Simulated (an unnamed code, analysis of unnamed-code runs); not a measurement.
# MgS (Fm-3m): V_S, q = +1

Wanted: the geometry of V_S at charge +1 in MgS (Fm-3m), and the states that it brings. We take a cell of 54 host atoms with 1 S taken out.

Program: the unnamed code. Level of theory: plane-wave PAW DFT, PBE; relaxation and single points of a defect supercell at fixed charge in a uniform background. Results are calculated unless marked as measured.

**1. Starting point**

The cell holds 53 atoms: 27 Mg and 26 S. Cell: a = 11.094 Å, b = 11.094 Å, c = 11.094 Å, α = 60.0°, β = 60.0°, γ = 60.0°. It derives from MgS (space group Fm-3m). Nearest the centre at fractional (0.500, 0.500, 0.500): Mg46 at 2.61 Å, Mg50 at 2.61 Å, Mg34 at 2.61 Å, Mg28 at 2.61 Å, Mg44 at 2.61 Å, Mg32 at 2.61 Å, S26 at 3.70 Å, S43 at 3.70 Å. The cell carries charge +1.

As a file:

```xyz
53
Lattice="0.0000 7.8446 7.8446 7.8446 0.0000 7.8446 7.8446 7.8446 0.0000" Properties=species:S:1:pos:R:3 pbc="T T T"
Mg    0.0000    0.0000    0.0000
S     2.6149    2.6149    2.6149
Mg    2.6149    2.6149    0.0000
S     5.2297    5.2297    2.6149
Mg    5.2297    5.2297    0.0000
S     7.8446    7.8446    2.6149
Mg    2.6149    0.0000    2.6149
S     5.2297    2.6149    5.2297
Mg    5.2297    2.6149    2.6149
S     7.8446    5.2297    5.2297
Mg    7.8446    5.2297    2.6149
S    10.4595    7.8446    5.2297
Mg    5.2297    0.0000    5.2297
S     7.8446    2.6149    7.8446
Mg    7.8446    2.6149    5.2297
S    10.4595    5.2297    7.8446
Mg   10.4595    5.2297    5.2297
S    13.0743    7.8446    7.8446
Mg    0.0000    2.6149    2.6149
S     2.6149    5.2297    5.2297
Mg    2.6149    5.2297    2.6149
S     5.2297    7.8446    5.2297
Mg    5.2297    7.8446    2.6149
S     7.8446   10.4595    5.2297
Mg    2.6149    2.6149    5.2297
S     5.2297    5.2297    7.8446
Mg    5.2297    5.2297    5.2297
Mg    7.8446    7.8446    5.2297
S    10.4595   10.4595    7.8446
Mg    5.2297    2.6149    7.8446
S     7.8446    5.2297   10.4595
Mg    7.8446    5.2297    7.8446
S    10.4595    7.8446   10.4595
Mg   10.4595    7.8446    7.8446
S    13.0743   10.4595   10.4595
Mg    0.0000    5.2297    5.2297
S     2.6149    7.8446    7.8446
Mg    2.6149    7.8446    5.2297
S     5.2297   10.4595    7.8446
Mg    5.2297   10.4595    5.2297
S     7.8446   13.0743    7.8446
Mg    2.6149    5.2297    7.8446
S     5.2297    7.8446   10.4595
Mg    5.2297    7.8446    7.8446
S     7.8446   10.4595   10.4595
Mg    7.8446   10.4595    7.8446
S    10.4595   13.0743   10.4595
Mg    5.2297    5.2297   10.4595
S     7.8446    7.8446   13.0743
Mg    7.8446    7.8446   10.4595
S    10.4595   10.4595   13.0743
Mg   10.4595   10.4595   10.4595
S    13.0743   13.0743   13.0743
```

The host's dielectric constants go in as inputs: 5.53 for the electrons alone, 14.81 with the ions, from a response run on this crystal (DFPT, PBEsol) at that run's own cell.

The cell's shortest repeat is 11.1 Å.

Spin is on, and the cell's moment is fixed at 1 μB.

**2. Relaxing the atoms, PBE**

Each atom starts 0.05 Å or so off its site in a random direction: a symmetric start keeps its symmetry, and would miss off-centre moves and Jahn–Teller distortions. Forces are taken at the zone centre alone. The cell holds 1 electron fewer than the neutral one, with a uniform background that keeps it neutral on the whole. The electron count is odd, so at least one spin is unpaired; this run locks the moment at 1 μB.

Input file qp1_M1.relax_smeared/input.yaml:

```yaml
crystal:
  lattice:
    - [0.0, 2.61486642, 2.61486642]
    - [2.61486642, 0.0, 2.61486642]
    - [2.61486642, 2.61486642, 0.0]
  atoms:
    - { symbol: Mg, position: [0.0, 0.0, 0.0] }
    - { symbol: S, position: [0.5, 0.5, 0.5] }
  supercell: [3, 3, 3]
  defects: [{ vacancy: 27 }]
total_charge: 1
basis:
  ecutwfc: 420
  xc_grid: 2
hamiltonian:
  xc: pbe
kpoints:
  mp_grid: { grid: [1, 1, 1] }
magnetization:
  spin_polarized: true
  initial_magnetization: 1
  spin_locking: { lock_magnetization: hard }
scf:
  occupations: { method: fermi_dirac, width: 0.01 }
  max_iter: 100
output:
  forces: true
  charged_corrections: { epsilon: 5.53, static_epsilon: 14.81 }
relax:
  f_tol: 0.01
  max_steps: 80
  random_displacement: { amplitude: 0.05, seed: 7 }
checkpoint:
  write: "../qp1_M1.relax_smeared.run"
  compress: false
  write_wavefunctions: true
  write_every: 100000
```

On the command line:

```
> dft run input.yaml --threads 4 --pin off --max-ram 7536MiB --backend cpu --events-out ev --progress --plain --runs-dir out
```

Numbers of over 12 decimals in the logs are rounded to 6 here.

What it wrote:

```text
[... repeated set-up lines and file paths are left out, and long positions are rounded to six places ...]
Engine: dft, x86_64-unknown-linux-gnu
Pseudopotentials: kind: paw
Pseudopotential: Mg, paw, valence charge 10, recommended cutoff 420 eV (normal), Mg.paw
Pseudopotential: S, paw, valence charge 6, recommended cutoff 420 eV (normal), S.paw
Functional definition: PBE
  parameter kappa = 0.804
  parameter beta = 0.066725
  exchange = pbe_x(kappa = kappa, mu = beta*pi^2/3)
  correlation = pbe_c(beta = beta)
Crystal: 53 atoms, lattice volume = 965.478 Å³
Basis set: ecut = 420 eV, 18883 PW (Γ), exchange–correlation on 150×150×150 points (8 copies of the dense FFT grid, shifted against one another)
Bands: 266, of which v1, the nominal top of the filled ones, is band 213 counted from 1 (212 counted from 0)
Symmetry: 1 space group operations
k-points: 1
Non-local potential: Mg, projectors of the file, l = 0: 3, l = 1: 2, l = 2: 1
Non-local potential: S, projectors of the file, l = 0: 2, l = 1: 2, l = 2: 2
PAW form: soft (Blöchl's): semilocal exchange-correlation on the pseudo side does not see the compensation charge
PAW one-centre angular grid: Mg, 110 points (default); XC on 64 Gauss nodes
PAW one-centre angular grid: S, 110 points (default); XC on 64 Gauss nodes
Initial density: superposition of atomic densities (chi_scale 0.1, normalization cell, long waves kept (reshape's long-wave potential 0.16 eV rms))
Starting moments: Σ|m| = 1 μB on 53 of 53 sites
Initial wavefunctions: pseudopotential atomic-orbital guess
Functional: x = pbe(κ = 0.804, μ = 0.219515), c = pbe(β = 0.066725)
iter 1 solved again at ethr=2.67e-3 eV; its pass at ethr=3.10e-3 eV (dr2=1.14e1 eV) is discarded
SCF iter   1: F=—  HF=-75473.066347 eV  |F-HF|=—  |Δ(HF+E_count)|=         —  Δρ=2.14e-2 (↑1.88e-2 ↓2.14e-2)  dr2=1.14e1  dr2_m=4.39e-2  M=1.000 μB ∫|m|=1.017 μB  β_m=0.30  ethr=2.67e-3  ⟨swp⟩=17.0  Hψ=4756  notcnv=0
preconditioner: auto → Resta (q_TF=auto, 2.380 Å⁻¹)  ε∞=4.1  [insulator: Δε(μ)=1.129 eV  Ē_g=9.867 eV  σ=0.010 eV  W_gap=1.00  n_scr=228 (ndim 8)  ℏωp=17.3 eV  f_vac=0.000  D(μ)=0.00/eV (n_scr^D=0)  ε∞_Penn≈4.1]
spin=Collinear: Resta preconditioning applied to the charge; magnetization (m = ρ↑ − ρ↓) channel mixes plain (no charge-response kernel on spin).
SCF iter   2: F=—  HF=-75471.910151 eV  |F-HF|=—  |Δ(HF+E_count)|=    1.16e0  Δρ=1.50e-2 (↑1.32e-2 ↓1.50e-2)  dr2=5.64e0  dr2_m=2.42e-2  M=1.000 μB ∫|m|=1.021 μB  β_m=0.63  ethr=2.67e-3  ⟨swp⟩=2.0  Hψ=631  notcnv=0  defer=38
SCF iter   3: F=—  HF=-75472.045979 eV  |F-HF|=—  |Δ(HF+E_count)|=   1.36e-1  Δρ=2.13e-3 (↑2.06e-3 ↓2.13e-3)  dr2=1.32e-1  dr2_m=4.76e-4  M=1.000 μB ∫|m|=1.075 μB  β_m=0.77  ethr=1.33e-3  ⟨swp⟩=3.5  Hψ=872  notcnv=0  defer=75
SCF iter   4: F=—  HF=-75472.153741 eV  |F-HF|=—  |Δ(HF+E_count)|=   1.08e-1  Δρ=3.48e-4 (↑3.39e-4 ↓3.48e-4)  dr2=3.01e-3  dr2_m=1.64e-5  M=1.000 μB ∫|m|=1.079 μB  β_m=0.89  ethr=3.11e-5  ⟨swp⟩=2.5  Hψ=750  notcnv=0  defer=95
SCF iter   5: F=—  HF=-75472.157210 eV  |F-HF|=—  |Δ(HF+E_count)|=   3.47e-3  Δρ=8.03e-5 (↑8.00e-5 ↓8.03e-5)  dr2=2.59e-4  dr2_m=2.27e-7  M=1.000 μB ∫|m|=1.078 μB  β_m=0.91  ethr=7.08e-7  ⟨swp⟩=2.5  Hψ=659  notcnv=0  defer=95
SCF iter   6: F=—  HF=-75472.158194 eV  |F-HF|=—  |Δ(HF+E_count)|=   9.83e-4  Δρ=1.86e-5 (↑1.86e-5 ↓1.86e-5)  dr2=1.48e-5  dr2_m=1.57e-8  M=1.000 μB ∫|m|=1.077 μB  β_m=0.95  ethr=6.09e-8  ⟨swp⟩=2.0  Hψ=741  notcnv=0  defer=95
SCF iter   7: F=-75472.158211 eV  HF=-75472.158211 eV  |F-HF|=4.81e-7  |Δ(HF+E_count)|=   1.74e-5  Δρ=4.82e-6 (↑4.72e-6 ↓4.82e-6)  dr2=1.06e-6  dr2_m=1.73e-9  M=1.000 μB ∫|m|=1.077 μB  ethr=5.88e-10  ⟨swp⟩=3.5  Hψ=1391  notcnv=0
SCF 1 converged in 7 iterations: F = -75472.158211 eV  dr2 = 1.06e-6
  greatest PAW one-centre occupation: 1.000 electrons in one spin orbital (limit 2), on the Mg atom at site 2 (counted from 0), in its partial waves of l = 0
relax step   1: F+E_penalty+E_count = -75472.15821141 eV  Δ(F+E_penalty+E_count) = +0.000e0 eV  max|allowed force component| = 8.278e-1 eV/Å  Δτ_max = 0.0000 Å  (7 SCF iters, dr2 threshold 2.50e-6 eV, accepted)
[... the SCF cycles and remarks between the steps are left out from here to the last step ...]
relax step   2: F+E_penalty+E_count = -75472.73869877 eV  Δ(F+E_penalty+E_count) = -5.805e-1 eV  max|allowed force component| = 2.793e-1 eV/Å  Δτ_max = 0.1907 Å  (5 SCF iters, dr2 threshold 4.28e-5 eV, accepted)
relax step   3: F+E_penalty+E_count = -75472.85347177 eV  Δ(F+E_penalty+E_count) = -1.148e-1 eV  max|allowed force component| = 7.070e-3 eV/Å  Δτ_max = 0.0507 Å  (5 SCF iters, dr2 threshold 4.88e-6 eV, accepted)
iter 1 solved again at ethr=9.98e-10 eV; its pass at ethr=3.10e-3 eV (dr2=4.24e-6 eV) is discarded
SCF iter   1: F=—  HF=-75472.853474 eV  |F-HF|=—  |Δ(HF+E_count)|=         —  Δρ=6.87e-6 (↑6.46e-6 ↓6.87e-6)  dr2=4.25e-6  dr2_m=5.93e-9  M=1.000 μB ∫|m|=1.081 μB  β_m=0.30  ethr=9.98e-10  ⟨swp⟩=1.0  Hψ=1476  notcnv=0  defer=92
SCF iter   2: F=—  HF=-75472.853474 eV  |F-HF|=—  |Δ(HF+E_count)|=   2.31e-7  Δρ=5.02e-6 (↑4.75e-6 ↓5.02e-6)  dr2=2.24e-6  dr2_m=3.72e-9  M=1.000 μB ∫|m|=1.081 μB  β_m=0.65  ethr=9.98e-10  ⟨swp⟩=1.5  Hψ=441  notcnv=0  defer=92
SCF iter   3: F=—  HF=-75472.853474 eV  |F-HF|=—  |Δ(HF+E_count)|=   6.51e-8  Δρ=1.26e-6 (↑1.26e-6 ↓1.26e-6)  dr2=1.50e-7  dr2_m=2.19e-10  M=1.000 μB ∫|m|=1.081 μB  β_m=0.82  ethr=5.26e-10  ⟨swp⟩=2.0  Hψ=597  notcnv=0  defer=92
SCF iter   4: F=-75472.853474 eV  HF=-75472.853474 eV  |F-HF|=2.62e-10  |Δ(HF+E_count)|=   3.09e-9  Δρ=1.88e-7 (↑1.83e-7 ↓1.88e-7)  dr2=1.22e-9  dr2_m=5.74e-12  M=1.000 μB ∫|m|=1.081 μB  ethr=2.35e-11  ⟨swp⟩=3.5  Hψ=1337  notcnv=0
SCF 4 converged in 4 iterations: F = -75472.853474 eV  dr2 = 1.22e-9
relax step   4: F+E_penalty+E_count = -75472.85347376 eV  Δ(F+E_penalty+E_count) = -1.994e-6 eV  max|allowed force component| = 7.171e-3 eV/Å  Δτ_max = 0.0000 Å  (4 SCF iters, accepted)
NSCF: frozen V_eff on 1 k-points
the band table was solved once a step of the walk had ended and its energy, with any forces and stress, was formed, with the checks that follow a solve (2173 applications of the Hamiltonian). They found nothing against the state; [...]
SCF converged after 4 iterations
Magnetization: 1.0000 μB (213.0000 up, 212.0000 down)
Absolute magnetization: 1.0808 μB (∫|ρ↑−ρ↓|, with the PAW one-centre terms)
Spin contamination: 0.0031 ħ² per cell (⟨S²⟩ above its minimum at these occupations)
Per-site moments (μB) at R_I (Å): [(-3.691636633267126e-5, 1.068384), (0.000686373, 1.077193), (0.00323787, 1.076688), [... 50 left out ...]
Free energy (F): -75472.853474 eV
Harris-Foulkes:  -75472.853474 eV  (|F-HF|=2.62e-10)
Internal energy: -75472.853474 eV  (E = F + TS)
E sigma→0 (E₀):  -75472.853474 eV
Fermi energy:    7.609560 (↑ 8.468251, ↓ 7.067989) eV
--- Per-component energies (eV) ---
  E_band       = -9115.193824
  E_kinetic    = 4894.052064
  E_local      = -45751.146217  (includes V_loc(G=0)·N_el)
  E_nonlocal   = 3298.028339
  E_hartree    = 16340.863802
  E_xc         = -3341.053543
  E_vxc        = -3327.816341  (∫ρ·V_xc dr)
  E_paw        = -23515.803828  (= ΣΔE_a)
  E_vpaw       = -910.040718  (= ΣTr[D̂ρ^β])
  E_aug_tail   = -0.000035  (compensation charges beyond the density's cutoff)
  E_ewald      = -27397.794056
  E_smearing   = -0.000000  (= −TS)
  E_closure    = 0.000000  (closes the sum)
  E_deformation_potential = 13.051710  (in the stress; not in F)
  Σ components = -75472.853474   (vs F -75472.853474, Δ=0.00e0)
--- Forces (eV/Å), atoms counted from 1 ---
  atom   1  Mg     0.00087173     0.00082091    -0.00035200
  atom   2  S      0.00065118    -0.00051538     0.00111174
  [... 7 atoms left out ...]
  atom  10  S      0.00150853     0.00023027    -0.00048816
  [... 1 atom left out ...]
  atom  12  S      0.00273091     0.00015981     0.00195650
  [... 3 atoms left out ...]
  atom  16  S      0.00654831    -0.00625724     0.00072341
  [... 5 atoms left out ...]
  atom  22  S      0.00125776    -0.00205306    -0.00443473
  [... 5 atoms left out ...]
  atom  28  Mg    -0.00012591    -0.00174704    -0.00717129
  [... 3 atoms left out ...]
  atom  32  Mg    -0.00224639    -0.00512340    -0.00050058
  [... 1 atom left out ...]
  atom  34  Mg     0.00666877    -0.00082735    -0.00202261
  [... 9 atoms left out ...]
  atom  44  Mg    -0.00448530     0.00003058    -0.00235155
  [... 1 atom left out ...]
  atom  46  Mg    -0.00028100     0.00388745    -0.00422058
  [... 3 atoms left out ...]
  atom  50  Mg     0.00036880     0.00010627     0.00328075
  [... 3 atoms left out ...]
  max |Σ_I F_I| component: 1.57e-5 eV/Å
--- Charged-cell corrections in eV (Makov–Payne, q = +1.000 e, ε = 14.810) ---
  F (periodic)     = -75472.853474  (uncorrected; the corrections below are reported, never added to it)
  E_corr1          = +0.142067  (monopole, q²α_M/2εL)
  F Makov-Payne    = -75472.711407  (F + E_corr1; no measured alignment; for a localised charge, not one spread in a band: unchecked)
  no potential alignment in this run, which stands beside a crystal: run the host's input off dft write-host-input, and read the two finished runs by dft place-levels (neither reads a slab, a wire or a sheet, whose cell leaves a vacuum)
--- Band table (eV) ---
  k-point 0 ↑: bands = ["-68.8286", "-68.8275", "-68.8272", "-68.8269", [... 258 left out ...] "13.4526", "13.5422", "13.5433", "13.6506"]
  k-point 0 ↓: bands = ["-68.8210", "-68.8200", "-68.8197", "-68.8194", [... 258 left out ...] "13.4688", "13.5808", "13.5819", "13.6529"]
--- Relaxed structure (4 steps of the walk, 4 accepted, 0 SCFs on fresh bases) ---
  F+E_penalty+E_count = -75472.85347376 eV   max|allowed force component| = 7.171e-3 eV/Å
  atoms:
    - { symbol: Mg, position: [-0.000728, 0.000534, -1.4633547881130431e-5] }
    - { symbol: S, position: [0.165659, 0.166899, 0.166684] }
    [... 7 atoms left out ...]
    - { symbol: S, position: [0.169569, 0.500465, 0.500010] }
    [... 1 atom left out ...]
    - { symbol: S, position: [0.169471, 0.500408, 0.829763] }
    [... 3 atoms left out ...]
    - { symbol: S, position: [0.169816, 0.829842, 0.500139] }
    [... 5 atoms left out ...]
    - { symbol: S, position: [0.499371, 0.170875, 0.499998] }
    [... 5 atoms left out ...]
    - { symbol: Mg, position: [0.325102, 0.326333, 0.674208] }
    [... 3 atoms left out ...]
    - { symbol: Mg, position: [0.324983, 0.674725, 0.325879] }
    [... 1 atom left out ...]
    - { symbol: Mg, position: [0.325050, 0.674689, 0.674226] }
    [... 9 atoms left out ...]
    - { symbol: Mg, position: [0.673471, 0.326270, 0.325839] }
    [... 1 atom left out ...]
    - { symbol: Mg, position: [0.673450, 0.326326, 0.674255] }
    [... 3 atoms left out ...]
    - { symbol: Mg, position: [0.673478, 0.674736, 0.325817] }
    [... 3 atoms left out ...]
```

Run time: 37 s. Hardware: 4 threads of Intel Xeon Platinum 8488C (Sapphire Rapids), shared host; peak memory 1.8 GiB.

Relaxation path:

| step | energy less that of the first step (eV) | largest force component (eV/Å) |
| --- | --- | --- |
| 1 | 0.0000 | 0.8278 |
| 2 | -0.5805 | 0.2793 |
| 3 | -0.6953 | 0.0071 |
| 4 | -0.6953 | 0.0072 |

The atoms that moved most (Å, from the sites as typed, ahead of the random displacement, the mean shift of all atoms taken out):

| atom | dx | dy | dz | length |
| --- | --- | --- | --- | --- |
| Mg50 | 0.000 | 0.000 | 0.119 | 0.119 |
| Mg44 | -0.119 | 0.000 | 0.000 | 0.119 |
| Mg32 | 0.000 | -0.118 | 0.000 | 0.118 |
| Mg46 | 0.000 | 0.118 | 0.001 | 0.118 |
| Mg34 | 0.118 | 0.000 | 0.000 | 0.118 |
| Mg28 | 0.000 | 0.000 | -0.117 | 0.117 |
| S16 | -0.031 | 0.031 | 0.000 | 0.044 |
| S29 | -0.029 | -0.031 | -0.001 | 0.043 |

The largest force component ends at 0.0072 eV/Å, within the tolerance of 0.01 eV/Å. The energy fell by 0.70 eV, counted from the randomly displaced start.

The atoms nearest to the centre after the run:

| atom | distance (Å) |
| --- | --- |
| Mg46 | 2.728 |
| Mg44 | 2.729 |
| Mg50 | 2.732 |
| Mg28 | 2.734 |
| Mg34 | 2.737 |
| Mg32 | 2.739 |
| S45 | 3.650 |
| S43 | 3.650 |
| S39 | 3.650 |
| S29 | 3.654 |
| S24 | 3.654 |
| S22 | 3.655 |
| S31 | 3.658 |
| S26 | 3.659 |
| S33 | 3.659 |
| S16 | 3.661 |

(Part 1 of 2 ends here.)

[Logs are printed without paths, hosts, clocks, repeated set-up lines and the standing remarks that a program may print on its own settings, such as how far it seeks lower states.]

[Hosts, paths, dates, database ids (printed as entryN), source tags and the programs' standing remarks are cut or masked in the printed files.]

[A defect's name tells the site on which it was built; relaxed atoms can leave that site.]

[For some hosts the program warned that the k-mesh of the response run may be too coarse for force constants and the static dielectric constant; such warnings are not shown here.]
